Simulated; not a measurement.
# H_N in AlGaN2 (P3m1): charge-transition levels and formation energies

Aim: at which Fermi levels does H_N in AlGaN2 (P3m1) change its charge? The model is a cell of 72 host atoms with 1 N taken out and 1 H put in.

Calculated with an electronic-structure code; place-levels on PBEsol runs: charge-transition levels and formation energies with image-charge correction and potential alignment at the atomic sites.

### Step 1. The structure

The cell holds 72 atoms: 18 Al, 18 Ga, 35 N and 1 H. Cell: a = 9.440 Å, b = 9.440 Å, c = 10.193 Å, α = 90.0°, β = 90.0°, γ = 120.0°. It derives from AlGaN2 (space group P3m1). Nearest the centre at fractional (0.556, 0.444, 0.556): H39 at 0.00 Å, Al57 at 1.91 Å, Al33 at 1.91 Å, Al65 at 1.91 Å, Ga38 at 1.96 Å, N60 at 3.07 Å, N36 at 3.07 Å, N68 at 3.07 Å.

Coordinates:

```xyz
72
Lattice="9.4401 0.0000 0.0000 -4.7200 8.1753 0.0000 0.0000 0.0000 10.1926" Properties=species:S:1:pos:R:3 pbc="T T T"
Al    0.0000    0.0000    5.0939
Ga    1.5733    0.9084    2.5339
N     1.5733    0.9084    0.5736
N     0.0000    0.0000    3.1959
Al    0.0000    0.0000   10.1902
Ga    1.5733    0.9084    7.6302
N     1.5733    0.9084    5.6700
N     0.0000    0.0000    8.2923
Al   -1.5733    2.7251    5.0939
Ga    0.0000    3.6335    2.5339
N     0.0000    3.6335    0.5736
N    -1.5733    2.7251    3.1959
Al   -1.5733    2.7251   10.1902
Ga    0.0000    3.6335    7.6302
N     0.0000    3.6335    5.6700
N    -1.5733    2.7251    8.2923
Al   -3.1467    5.4502    5.0939
Ga   -1.5733    6.3586    2.5339
N    -1.5733    6.3586    0.5736
N    -3.1467    5.4502    3.1959
Al   -3.1467    5.4502   10.1902
Ga   -1.5733    6.3586    7.6302
N    -1.5733    6.3586    5.6700
N    -3.1467    5.4502    8.2923
Al    3.1467    0.0000    5.0939
Ga    4.7200    0.9084    2.5339
N     4.7200    0.9084    0.5736
N     3.1467    0.0000    3.1959
Al    3.1467    0.0000   10.1902
Ga    4.7200    0.9084    7.6302
N     4.7200    0.9084    5.6700
N     3.1467    0.0000    8.2923
Al    1.5733    2.7251    5.0939
Ga    3.1467    3.6335    2.5339
N     3.1467    3.6335    0.5736
N     1.5733    2.7251    3.1959
Al    1.5733    2.7251   10.1902
Ga    3.1467    3.6335    7.6302
H     3.1467    3.6335    5.6700
N     1.5733    2.7251    8.2923
Al    0.0000    5.4502    5.0939
Ga    1.5733    6.3586    2.5339
N     1.5733    6.3586    0.5736
N     0.0000    5.4502    3.1959
Al    0.0000    5.4502   10.1902
Ga    1.5733    6.3586    7.6302
N     1.5733    6.3586    5.6700
N     0.0000    5.4502    8.2923
Al    6.2934    0.0000    5.0939
Ga    7.8667    0.9084    2.5339
N     7.8667    0.9084    0.5736
N     6.2934    0.0000    3.1959
Al    6.2934    0.0000   10.1902
Ga    7.8667    0.9084    7.6302
N     7.8667    0.9084    5.6700
N     6.2934    0.0000    8.2923
Al    4.7200    2.7251    5.0939
Ga    6.2934    3.6335    2.5339
N     6.2934    3.6335    0.5736
N     4.7200    2.7251    3.1959
Al    4.7200    2.7251   10.1902
Ga    6.2934    3.6335    7.6302
N     6.2934    3.6335    5.6700
N     4.7200    2.7251    8.2923
Al    3.1467    5.4502    5.0939
Ga    4.7200    6.3586    2.5339
N     4.7200    6.3586    0.5736
N     3.1467    5.4502    3.1959
Al    3.1467    5.4502   10.1902
Ga    4.7200    6.3586    7.6302
N     4.7200    6.3586    5.6700
N     3.1467    5.4502    8.2923
```

Known beforehand: the electronic dielectric constant, (5.11, 5.11, 5.28), and the static one, (9.11, 9.11, 10.27), from a response run on this crystal (DFPT, PBEsol) at that run's own cell.

The cell's shortest repeat is 9.4 Å.

### Step 2. What was run first

Levels follow from differences of total energies between charge states, each relaxed by itself.

Random displacements of about 0.05 Å break the site symmetry at the start, so that the relaxation can reach a distorted minimum if there is one. Forces are taken at one point at (¼, ¼, ¼). The cell holds 1 electron more than the neutral one, with a uniform background that keeps it neutral on the whole. The electron count is odd, so at least one spin is unpaired; this run locks the moment at 1 μB.

The sampling was tested on the host first: at the k-points planned (1x1x1 shifted 0.25 0.25 0.25) its energy lies -0.020 eV an atom from the dense-mesh value, under the bound of 0.02 eV set for this test; that bounds the host's error, not the defect's.

One state's input; the others differ in charge, spin, start and seed, and in occupations where the table says so.

qm1_M1.relax/input.yaml

```yaml
crystal:
  lattice:
    - [9.44005648, 0.0, 0.0]
    - [-4.72002824, 8.17532872, 0.0]
    - [0.0, 0.0, 10.19263602]
  atoms:
    - { symbol: Al, position: [0.0, 0.0, 0.49976451] }
    - { symbol: Ga, position: [0.22222222, 0.11111111, 0.24860215] }
    - { symbol: "N", position: [0.22222222, 0.11111111, 0.05627952] }
    - { symbol: "N", position: [0.0, 0.0, 0.31355382] }
    - { symbol: Al, position: [0.0, 0.0, 0.99976451] }
    - { symbol: Ga, position: [0.22222222, 0.11111111, 0.74860215] }
    - { symbol: "N", position: [0.22222222, 0.11111111, 0.55627952] }
    - { symbol: "N", position: [0.0, 0.0, 0.81355382] }
    - { symbol: Al, position: [0.0, 0.33333333, 0.49976451] }
    - { symbol: Ga, position: [0.22222222, 0.44444444, 0.24860215] }
    - { symbol: "N", position: [0.22222222, 0.44444444, 0.05627952] }
    - { symbol: "N", position: [0.0, 0.33333333, 0.31355382] }
    - { symbol: Al, position: [0.0, 0.33333333, 0.99976451] }
    - { symbol: Ga, position: [0.22222222, 0.44444444, 0.74860215] }
    - { symbol: "N", position: [0.22222222, 0.44444444, 0.55627952] }
    - { symbol: "N", position: [0.0, 0.33333333, 0.81355382] }
    - { symbol: Al, position: [0.0, 0.66666667, 0.49976451] }
    - { symbol: Ga, position: [0.22222222, 0.77777778, 0.24860215] }
    - { symbol: "N", position: [0.22222222, 0.77777778, 0.05627952] }
    - { symbol: "N", position: [0.0, 0.66666667, 0.31355382] }
    - { symbol: Al, position: [0.0, 0.66666667, 0.99976451] }
    - { symbol: Ga, position: [0.22222222, 0.77777778, 0.74860215] }
    - { symbol: "N", position: [0.22222222, 0.77777778, 0.55627952] }
    - { symbol: "N", position: [0.0, 0.66666667, 0.81355382] }
    - { symbol: Al, position: [0.33333333, 0.0, 0.49976451] }
    - { symbol: Ga, position: [0.55555556, 0.11111111, 0.24860215] }
    - { symbol: "N", position: [0.55555556, 0.11111111, 0.05627952] }
    - { symbol: "N", position: [0.33333333, 0.0, 0.31355382] }
    - { symbol: Al, position: [0.33333333, 0.0, 0.99976451] }
    - { symbol: Ga, position: [0.55555556, 0.11111111, 0.74860215] }
    - { symbol: "N", position: [0.55555556, 0.11111111, 0.55627952] }
    - { symbol: "N", position: [0.33333333, 0.0, 0.81355382] }
    - { symbol: Al, position: [0.33333333, 0.33333333, 0.49976451] }
    - { symbol: Ga, position: [0.55555556, 0.44444444, 0.24860215] }
    - { symbol: "N", position: [0.55555556, 0.44444444, 0.05627952] }
    - { symbol: "N", position: [0.33333333, 0.33333333, 0.31355382] }
    - { symbol: Al, position: [0.33333333, 0.33333333, 0.99976451] }
    - { symbol: Ga, position: [0.55555556, 0.44444444, 0.74860215] }
    - { symbol: H, position: [0.55555556, 0.44444444, 0.55627952] }
    - { symbol: "N", position: [0.33333333, 0.33333333, 0.81355382] }
    - { symbol: Al, position: [0.33333333, 0.66666667, 0.49976451] }
    - { symbol: Ga, position: [0.55555556, 0.77777778, 0.24860215] }
    - { symbol: "N", position: [0.55555556, 0.77777778, 0.05627952] }
    - { symbol: "N", position: [0.33333333, 0.66666667, 0.31355382] }
    - { symbol: Al, position: [0.33333333, 0.66666667, 0.99976451] }
    - { symbol: Ga, position: [0.55555556, 0.77777778, 0.74860215] }
    - { symbol: "N", position: [0.55555556, 0.77777778, 0.55627952] }
    - { symbol: "N", position: [0.33333333, 0.66666667, 0.81355382] }
    - { symbol: Al, position: [0.66666667, 0.0, 0.49976451] }
    - { symbol: Ga, position: [0.88888889, 0.11111111, 0.24860215] }
    - { symbol: "N", position: [0.88888889, 0.11111111, 0.05627952] }
    - { symbol: "N", position: [0.66666667, 0.0, 0.31355382] }
    - { symbol: Al, position: [0.66666667, 0.0, 0.99976451] }
    - { symbol: Ga, position: [0.88888889, 0.11111111, 0.74860215] }
    - { symbol: "N", position: [0.88888889, 0.11111111, 0.55627952] }
    - { symbol: "N", position: [0.66666667, 0.0, 0.81355382] }
    - { symbol: Al, position: [0.66666667, 0.33333333, 0.49976451] }
    - { symbol: Ga, position: [0.88888889, 0.44444444, 0.24860215] }
    - { symbol: "N", position: [0.88888889, 0.44444444, 0.05627952] }
    - { symbol: "N", position: [0.66666667, 0.33333333, 0.31355382] }
    - { symbol: Al, position: [0.66666667, 0.33333333, 0.99976451] }
    - { symbol: Ga, position: [0.88888889, 0.44444444, 0.74860215] }
    - { symbol: "N", position: [0.88888889, 0.44444444, 0.55627952] }
    - { symbol: "N", position: [0.66666667, 0.33333333, 0.81355382] }
    - { symbol: Al, position: [0.66666667, 0.66666667, 0.49976451] }
    - { symbol: Ga, position: [0.88888889, 0.77777778, 0.24860215] }
    - { symbol: "N", position: [0.88888889, 0.77777778, 0.05627952] }
    - { symbol: "N", position: [0.66666667, 0.66666667, 0.31355382] }
    - { symbol: Al, position: [0.66666667, 0.66666667, 0.99976451] }
    - { symbol: Ga, position: [0.88888889, 0.77777778, 0.74860215] }
    - { symbol: "N", position: [0.88888889, 0.77777778, 0.55627952] }
    - { symbol: "N", position: [0.66666667, 0.66666667, 0.81355382] }
  host:
    repeats: [3, 3, 2]
    atoms:
      - { symbol: Al, position: [0.0, 0.0, 0.99952902] }
      - { symbol: Ga, position: [0.66666667, 0.33333333, 0.4972043] }
      - { symbol: "N", position: [0.66666667, 0.33333333, 0.11255905] }
      - { symbol: "N", position: [0.0, 0.0, 0.62710764] }
total_charge: -1
basis:
  ecutwfc: 420
  xc_grid: 2
hamiltonian:
  xc: pbesol
kpoints:
  mp_grid: { grid: [1, 1, 1], shift: [0.25, 0.25, 0.25] }
magnetization:
  spin_polarized: true
  initial_magnetization: 1
  spin_locking: { lock_magnetization: hard }
scf:
  occupations: { method: fixed }
  max_iter: 60
output:
  forces: true
  charged_corrections:
    epsilon: [5.11, 5.11, 5.28]
    static_epsilon: [9.11, 9.11, 10.27]
    defect_position: [0.555556, 0.444444, 0.55628]
relax:
  f_tol: 0.02
  max_steps: 80
  random_displacement: { amplitude: 0.05, seed: 7232 }
checkpoint:
  write: "../qm1_M1.relax.run"
  compress: false
  write_wavefunctions: true
  write_every: 100000
```

Command:

```sh
$ dft run input.yaml --threads 4 --pin off --max-ram 7536MiB --backend cpu --events-out ev --progress --plain --runs-dir out
```

Defect states can disperse in a cell of this size, so the energy is taken again at a 2×2×2 shifted mesh, on the relaxed structure.

The run of this state that the levels use, under PBEsol:

qm1_M1.point/input.yaml

```yaml
crystal:
  checkpoint: "../qm1_M1.relax.run"
  host: checkpoint
total_charge: -1
basis:
  ecutwfc: 420
  xc_grid: 2
hamiltonian:
  xc: pbesol
kpoints:
  mp_grid: { grid: [2, 2, 2], shift: [0.5, 0.5, 0.5] }
magnetization:
  spin_polarized: true
  initial_magnetization: 1
  spin_locking: { lock_magnetization: hard }
scf:
  occupations: { method: fermi_dirac, width: 0.01 }
  max_iter: 60
output:
  forces: true
  eigenvalues: true
  charged_corrections:
    epsilon: [5.11, 5.11, 5.28]
    static_epsilon: [9.11, 9.11, 10.27]
    defect_position: [0.555556, 0.444444, 0.55628]
  eigenstates: { localisation: true }
  populations: true
  efg: {}
checkpoint:
  read: "../qm1_M1.relax.run"
  write: "../qm1_M1.point.run"
  compress: false
  write_wavefunctions: false
  write_every: 100000
```

Relaxations under PBEsol at one point at (¼, ¼, ¼); times on 4 threads of Arm Neoverse V2, shared host:

```csv
charge,moment (μB),occupations,outcome,steps,largest displacement against the far atoms (Å),time
−1,1,fixed,converged,18,1.73,5.6 min
0,0,fixed,converged,15,1.46,2.2 min
+1,1,fixed,converged,8,0.66,2.8 min
+2,0,fixed,converged,8,0.34,79 s
+3,1,fixed,converged,7,0.33,2.7 min
```

Single points under PBEsol at a 2×2×2 shifted mesh; times on 4 threads of Arm Neoverse V2, shared host:

```csv
charge,moment (μB),occupations,outcome,time
−1,1,fermi-dirac,converged,2.9 min
0,0,fermi-dirac,converged,79 s
+1,1,fermi-dirac,converged,2.9 min
+2,0,fermi-dirac,converged,74 s
+3,1,fermi-dirac,converged,3.2 min
```

Distances (Å) from H39 to the nearest atoms after relaxation with PBEsol:

```csv
charge,moment (μB),1.,2.,3.,4.,5.,6.
−1,1,Al 1.64,Al 1.66,Al 2.14,N 2.29,N 2.30,N 2.34
0,0,Al 1.65,Al 1.65,N 2.37,N 2.37,N 2.41,N 2.41
+1,1,Al 1.76,Al 1.79,Al 2.47,Ga 2.51,N 2.68,N 2.68
+2,0,Al 2.07,Al 2.09,Al 2.09,Ga 2.38,N 3.00,N 3.01
+3,1,Al 2.06,Al 2.09,Al 2.09,Ga 2.37,N 3.00,N 3.01
```

(Continued in part 2 of 2.)

[Logs are printed without paths, hosts, clocks, repeated set-up lines and the standing remarks that a program may print on its own settings, such as how far it seeks lower states.]

[Hosts, paths, dates, database ids (printed as entryN), source tags and the programs' standing remarks are cut or masked in the printed files.]

[Where a table of states has a column of steps, it counts the stored structures, which are thinned; the runs took as many ionic steps or more.]

[A defect's name tells the site on which it was built; relaxed atoms can leave that site.]

[For some hosts the program warned that the k-mesh of the response run may be too coarse for force constants and the static dielectric constant; such warnings are not shown here.]
